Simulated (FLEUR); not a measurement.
# KCoF3: parallel and opposed starts

Wanted: the moments of KCoF3 and the energy of each order that was tried.

Main program and level: FLEUR MaX-R8.1; PBE with U = 3.5 eV on Co d; all-electron FLAPW, Dirac cores, scalar-relativistic bands.

## 1. Starting point

It takes space group Pm-3m (No. 221, cubic). The conventional cell has a = 4.071 Å, b = 4.071 Å, c = 4.071 Å, α = 90.00°, β = 90.00°, γ = 90.00°. Nearest to K lie 12 F at 2.88 Å. Nearest to Co lie 6 F at 2.04 Å. Nearest to F lie 2 Co at 2.04 Å and 4 K at 2.88 Å. Farther neighbours and most contacts between anions are not listed.

Coordinates:

```xyz
5
Lattice="4.0710 0.0000 0.0000 0.0000 4.0710 0.0000 0.0000 0.0000 4.0710" Properties=species:S:1:pos:R:3 pbc="T T T"
K     0.0000    0.0000    0.0000
Co    2.0355    2.0355    2.0355
F     0.0000    2.0355    2.0355
F     2.0355    0.0000    2.0355
F     2.0355    2.0355    0.0000
```

## 2. Order 1, typed as ferro +

The parallel start comes first: it shows whether parallel moments hold. The U counters the self-interaction that shrinks the moments of a localised shell.

inpgen writes inp.xml from crystal.txt; cutoffs, mixing, functional, smearing and local orbitals are then set in the file. The k list default-1 (kpts.xml, not shown) is a Γ-centred 6×6×6 mesh; where the ranks do not divide the number of points, some are split in two of half the weight.

inp.xml reads:

```
<?xml version="1.0" encoding="UTF-8" standalone="no"?>
<fleurInput fleurInputVersion="0.39">
   <comment>
      KCoF3
   </comment>
   <calculationSetup>
      <cutoffs Kmax="4.4" Gmax="13.2" GmaxXC="13.2" numbands="0"/>
      <scfLoop itmax="120" minDistance="0.0001" maxIterBroyd="15" imix="Anderson" alpha="0.05" precondParam="0.0" spinf="2.0" sdNocoIR="T"/>
      <coreElectrons ctail="T" frcor="F" kcrel="0" coretail_lmax="0"/>
      <xcFunctional name="pbe" relativisticCorrections="F"/>
      <magnetism jspins="2"/>
      <soc l_soc="F" theta="0.0" phi="0.0" spav="F"/>
      <expertModes spex="0" secvar="F"/>
      <geometryOptimization l_f="F" forcealpha="1.0" forcemix="BFGS" epsdisp="0.00001" epsforce="0.00001"/>
      <ldaU l_linMix="F" mixParam="0.05" spinf="1.0"/>
   </calculationSetup>
   <cell>
      <bzIntegration valenceElectrons="47.0" mode="hist" fermiSmearingEnergy="0.00183747">
         <kPointListSelection listName="default-1"/>
         <xi:include xmlns:xi="http://www.w3.org/2001/XInclude" href="kpts.xml"> </xi:include>
      </bzIntegration>
      <xi:include xmlns:xi="http://www.w3.org/2001/XInclude" href="sym.xml"> </xi:include>
      <bulkLattice scale="1.0">
         <bravaisMatrix>
            <row-1>    7.6930750532465995     0.0000000000000000     0.0000000000000000</row-1>
            <row-2>    0.0000000000000000     7.6930750532465995     0.0000000000000000</row-2>
            <row-3>    0.0000000000000000     0.0000000000000000     7.6930750532465995</row-3>
         </bravaisMatrix>
      </bulkLattice>
   </cell>
   <atomSpecies>
      <species name="Potassium (K)" element="K" atomicNumber="19">
         <mtSphere radius="2.8" gridPoints="925" logIncrement="0.013"/>
         <atomicCutoffs lmax="10" lnonsphr="8"/>
         <electronConfig flipSpins="F">
            <coreConfig>(1s1/2) (2s1/2) (2p1/2) (2p3/2)</coreConfig>
            <valenceConfig>(3s1/2) (3p1/2) (3p3/2) (4s1/2)</valenceConfig>
            <stateOccupation state="(4s1/2)" spinUp="0.500000" spinDown="0.500000"/>
         </electronConfig>
         <energyParameters s="4" p="4" d="3" f="4"/>
         <lo type="SCLO" l="0" n="3" eDeriv="0"/>
         <lo type="SCLO" l="1" n="3" eDeriv="0"/>
      </species>
      <species name="Cobalt (Co3.000" element="Co" atomicNumber="27">
         <mtSphere radius="2.4" gridPoints="793" logIncrement="0.015"/>
         <atomicCutoffs lmax="10" lnonsphr="8"/>
         <electronConfig flipSpins="F">
            <coreConfig>(1s1/2) (2s1/2) (2p1/2) (2p3/2)</coreConfig>
            <valenceConfig>(3s1/2) (3p1/2) (3p3/2) (4s1/2) (3d3/2) (3d5/2)</valenceConfig>
            <stateOccupation state="(3d3/2)" spinUp="2.0" spinDown="0.8"/>
            <stateOccupation state="(3d5/2)" spinUp="3.0" spinDown="1.2"/>
         </electronConfig>
         <energyParameters s="4" p="4" d="3" f="4"/>
         <ldaU l="2" U="3.5" J="0.0" l_amf="F"/>
         <lo type="SCLO" l="0" n="3" eDeriv="0"/>
         <lo type="SCLO" l="1" n="3" eDeriv="0"/>
      </species>
      <species name="Fluorine (F)" element="F" atomicNumber="9">
         <mtSphere radius="1.35" gridPoints="447" logIncrement="0.024"/>
         <atomicCutoffs lmax="6" lnonsphr="4"/>
         <electronConfig flipSpins="F">
            <coreConfig>(1s1/2)</coreConfig>
            <valenceConfig>(2s1/2) (2p1/2) (2p3/2)</valenceConfig>
            <stateOccupation state="(2p1/2)" spinUp="0.833333" spinDown="0.833333"/>
            <stateOccupation state="(2p3/2)" spinUp="1.666667" spinDown="1.666667"/>
         </electronConfig>
         <energyParameters s="2" p="2" d="3" f="4"/>
      </species>
   </atomSpecies>
   <atomGroups>
      <atomGroup species="Potassium (K)">
         <relPos label="                   1">.0000000000 .0000000000 .0000000000</relPos>
         <force calculate="T" relaxXYZ="TTT"/>
      </atomGroup>
      <atomGroup species="Cobalt (Co3.000">
         <relPos label="                   2">1.000/2.000 1.000/2.000 1.000/2.000</relPos>
         <force calculate="T" relaxXYZ="TTT"/>
      </atomGroup>
      <atomGroup species="Fluorine (F)">
         <relPos label="                   3">.0000000000 1.000/2.000 1.000/2.000</relPos>
         <relPos label="                   4">1.000/2.000 .0000000000 1.000/2.000</relPos>
         <relPos label="                   5">1.000/2.000 1.000/2.000 .0000000000</relPos>
         <force calculate="T" relaxXYZ="TTT"/>
      </atomGroup>
   </atomGroups>
   <output dos="F" band="F" slice="F">
      <bandDOS minEnergy="-.5*Htr" maxEnergy="0.5*Htr" sigma="0.015" storeEVData="T"/>
      <plotting iplot="0" polar="F">
         <plot TwoD="T" vec1="  1.0  0.0  0.0" vec2="  0.0  1.0  0.0" vec3="  0.0  0.0  1.0" zero="  0.0  0.0  0.0" file="plot"/>
      </plotting>
      <moessbauerParams electricFieldGradient="F" isomerShift="F" coreHyperfine="F" valenceHyperfine="F"/>
   </output>
</fleurInput>
```

crystal.txt reads:

```
KCoF3
&input film=F cartesian=F /
4.07100000000  0.00000000000  0.00000000000
0.00000000000  4.07100000000  0.00000000000
0.00000000000  0.00000000000  4.07100000000
1.8897261246
1.0 1.0 1.0

5
19 0.00000000000  0.00000000000  0.00000000000
27 0.50000000000  0.50000000000  0.50000000000 : 3.000
9 0.00000000000  0.50000000000  0.50000000000
9 0.50000000000  0.00000000000  0.50000000000
9 0.50000000000  0.50000000000  0.00000000000

&kpt div1=6 div2=6 div3=6 gamma=T /
```

On the command line:

```bash
> OMP_NUM_THREADS=1 inpgen -f crystal.txt > inpgen.log  # inp.xml is then edited as shown
> OMP_NUM_THREADS=1 mpirun -n 4 fleur_MPI > fleur.log
```

What it wrote:

```text
Welcome to FLEUR        (www.flapw.de)
      MaX-Release 8.1          (www.max-centre.eu)

 ========== k-point set info ==========
 Selected k-point list: default-1
 k-point list type: mesh
 6 x 6 x 6
 Number of k points: 20

 ------------Calculation Setup---------------------------
 Number of MPI-tasks      :            4
 Number of PE/node        :            4
 Number of OMP-threads    :            1
 k-points in parallel     :            4
 pe's per k-point         :            1
 No of k-point loops      :            5
 Eigenvalue solver        :       lapack
 Number of basis functions:          721
 Approximate size of matrices (H+S) per k-point:         0.008 GB
 --------------------------------------------------------
 no density matrix found ... skipping LDA+U
 Reset of history
 Iteration:     1   Distance:      16.81025363 me/bohr^3
 Iteration:     2   Distance:      15.82402319 me/bohr^3
 Iteration:     3   Distance:      14.49050559 me/bohr^3
 Iteration:     4   Distance:       9.15167974 me/bohr^3
 Iteration:     5   Distance:       4.83187013 me/bohr^3
 Iteration:     6   Distance:       2.87284902 me/bohr^3
 Iteration:     7   Distance:       0.59927144 me/bohr^3
 Iteration:     8   Distance:       0.76974816 me/bohr^3
 Iteration:     9   Distance:       0.24315495 me/bohr^3
 Iteration:    10   Distance:       0.06406269 me/bohr^3
 Iteration:    11   Distance:       0.02608586 me/bohr^3
 Iteration:    12   Distance:       0.02182287 me/bohr^3
 Iteration:    13   Distance:       0.00442569 me/bohr^3
 Iteration:    14   Distance:       0.00366406 me/bohr^3
 Iteration:    15   Distance:       0.00050493 me/bohr^3
 Iteration:    16   Distance:       0.00005142 me/bohr^3

 ********************************************************************
 Run finished successfully
 Stop message:
   all done
 ********************************************************************

--- out.xml (last complete iteration) ---
<iteration numberForCurrentRun="   16" overallNumber="   16">
         [... left out ...]
         <bandgap value="0.0058378275" units="eV"/>
         <sumValenceSingleParticleEnergies value="-19.9012027118" units="Htr"/>
         <FermiEnergy value="0.2903727118" units="Htr"/>
         <valenceDensity>
            <mtCharges spin="1">
               <mtCharge atomType="1" total="3.9776653" s="1.0054532" p="2.9302436" d="0.0317004" f="0.0071819"/>
               <mtCharge atomType="2" total="9.3411932" s="1.1410047" p="3.1779395" d="4.9507691" f="0.0465811"/>
               <mtCharge atomType="3" total="2.7715240" s="0.7862461" p="1.9837128" d="0.0013263" f="0.0001951"/>
            </mtCharges>
            <mtCharges spin="2">
               <mtCharge atomType="1" total="3.9791532" s="1.0055828" p="2.9304221" d="0.0326279" f="0.0074124"/>
               <mtCharge atomType="2" total="6.5613330" s="1.1249255" p="3.1640615" d="2.2028399" f="0.0455895"/>
               <mtCharge atomType="3" total="2.7039653" s="0.7807857" p="1.9221980" d="0.0008396" f="0.0001124"/>
            </mtCharges>
            <spinDependentCharge spin="1" total="25.0000000" interstitial="3.3665696" mtSpheres="21.6334304"/>
            <spinDependentCharge spin="2" total="22.0000000" interstitial="3.3476179" mtSpheres="18.6523821"/>
            <totalCharge value="47.0000000000"/>
         </valenceDensity>
         [... left out ...]
         <allElectronCharges>
            <spinDependentCharge spin="1" total="38.0000000" interstitial="3.3665693" mtSpheres="34.6334307"/>
            <spinDependentCharge spin="2" total="35.0000000" interstitial="3.3476176" mtSpheres="31.6523824"/>
            <totalCharge value="72.9999999951"/>
         </allElectronCharges>
         <magneticMomentsInMTSpheres units="muBohr">
            <globalMagMoment atomType="1" vec="0.00000   0.00000  -0.00149"/>
            <localMagMoment atomType="1" vec="0.00000   0.00000  -0.00149"/>
            <globalMagMoment atomType="2" vec="0.00000   0.00000   2.77986"/>
            <localMagMoment atomType="2" vec="0.00000   0.00000   2.77986"/>
            <globalMagMoment atomType="3" vec="0.00000   0.00000   0.06756"/>
            <localMagMoment atomType="3" vec="0.00000   0.00000   0.06756"/>
         </magneticMomentsInMTSpheres>
         <moessbauerParams unitsHFF="kG" unitsIS="e/bohr^3" unitsEFG="Htr/bohr^2">
         </moessbauerParams>
         <totalEnergy value="    -2295.3023391576" units="Htr">
            <sumOfEigenvalues value="    -1291.9131895619">
               <coreElectrons value="-1272.0119868500"/>
               <valenceElectrons value="-19.9012027118"/>
            </sumOfEigenvalues>
            <densityCoulombPotentialIntegral value="-3449.9503305424"/>
            <densityEffectivePotentialIntegral value="-3610.9879520863"/>
            <chargeDenXCDenIntegral value="-124.4127747365"/>
            <FockExchangeEnergyValence value="0.0000000000"/>
            <FockExchangeEnergyCore value="0.0000000000"/>
            <atomTypeDependentContributions atomType="1">
               <electronNucleiInteractionDifferentMTs value="714.6558582574"/>
               <MadelungTerm value="-7.0994022798"/>
            </atomTypeDependentContributions>
            <atomTypeDependentContributions atomType="2">
               <electronNucleiInteractionDifferentMTs value="1667.3817011415"/>
               <MadelungTerm value="-10.3597279059"/>
            </atomTypeDependentContributions>
            <atomTypeDependentContributions atomType="3">
               <electronNucleiInteractionDifferentMTs value="347.6593245788"/>
               <MadelungTerm value="-18.2348029701"/>
            </atomTypeDependentContributions>
            <dftUCorrection value="-0.4016554593"/>
            <tkbTimesEntropy value="0.0015799616"/>
            <freeEnergy value="-2295.3039191192"/>
            <extrapolationTo0K value="-2295.3031291384"/>
         </totalEnergy>
         <ldaUDensityMatrix>
            <densityMatrixFor spin="1" atomType="2" uIndex="1" l="2" U="3.50000000" J="0.00000000">
               (+0.99464,+0.00000) (+0.00000,+0.00000) (+0.00000,+0.00000) (+0.00000,+0.00000) (+0.02241,+0.00000)
               (+0.00000,+0.00000) (+0.97222,+0.00000) (+0.00000,+0.00000) (+0.00000,+0.00000) (+0.00000,+0.00000)
               (+0.00000,+0.00000) (+0.00000,+0.00000) (+1.01705,+0.00000) (+0.00000,+0.00000) (+0.00000,+0.00000)
               (+0.00000,+0.00000) (+0.00000,+0.00000) (+0.00000,+0.00000) (+0.97222,+0.00000) (+0.00000,+0.00000)
               (+0.02241,+0.00000) (+0.00000,+0.00000) (+0.00000,+0.00000) (+0.00000,+0.00000) (+0.99464,+0.00000)
            </densityMatrixFor>
            <densityMatrixFor spin="2" atomType="2" uIndex="1" l="2" U="3.50000000" J="0.00000000">
               (+0.38500,+0.00000) (+0.00000,+0.00000) (+0.00000,+0.00000) (+0.00000,+0.00000) (-0.27784,+0.00000)
               (+0.00000,+0.00000) (+0.66284,+0.00000) (+0.00000,+0.00000) (+0.00000,+0.00000) (+0.00000,+0.00000)
               (+0.00000,+0.00000) (+0.00000,+0.00000) (+0.10715,+0.00000) (+0.00000,+0.00000) (+0.00000,+0.00000)
               (+0.00000,+0.00000) (+0.00000,+0.00000) (+0.00000,+0.00000) (+0.66284,+0.00000) (+0.00000,+0.00000)
               (-0.27784,+0.00000) (+0.00000,+0.00000) (+0.00000,+0.00000) (+0.00000,+0.00000) (+0.38500,+0.00000)
            </densityMatrixFor>
         </ldaUDensityMatrix>
         <ldaUDensityMatrixConvergence>
            <distance spin="1" distance="0.000001"/>
            <distance spin="2" distance="0.000002"/>
         </ldaUDensityMatrixConvergence>
         <densityConvergence units="me/bohr^3">
            <chargeDensity spin="1" distance="0.0000359266"/>
            <chargeDensity spin="2" distance="0.0000248112"/>
            <overallChargeDensity distance="0.0000514246"/>
            <spinDensity distance="0.0000341782"/>
         </densityConvergence>
      </iteration>
```

Run time: 21 s. Hardware: 4 MPI ranks of AMD EPYC 9R45, shared host; peak memory 0.35 GiB.

Spin moment in the muffin-tin sphere by atom:

```csv
atom,spin moment in the muffin-tin sphere (μB)
K1,0.00
Co2,2.78
F3,0.07
F4,0.07
F5,0.07
```

Read from the output:

```yaml
free_energy: -62458.4015 eV
program_s_band_gap_on_this_mesh_in_a_metal_only_a_level_spacing: 0.005838 eV
magnetization: 3 μB
final_state: ferromagnetic
```

After 16 cycles the largest moment stands at 2.78 μB.

[end of part 1 of 3]

[Logs and program files are shortened in this print: banners, set-up blocks, solver, clock and traceback lines can be left out without a mark of their own.]

[Logs are printed without paths, hosts, clocks, repeated set-up lines and the standing remarks that a program may print on its own settings, such as how far it seeks lower states.]

[Hosts, paths, dates, database ids (printed as entryN), source tags and the programs' standing remarks are cut or masked in the printed files.]

[Where a cell is said to come from a database of computed structures, the database is the Materials Project.]
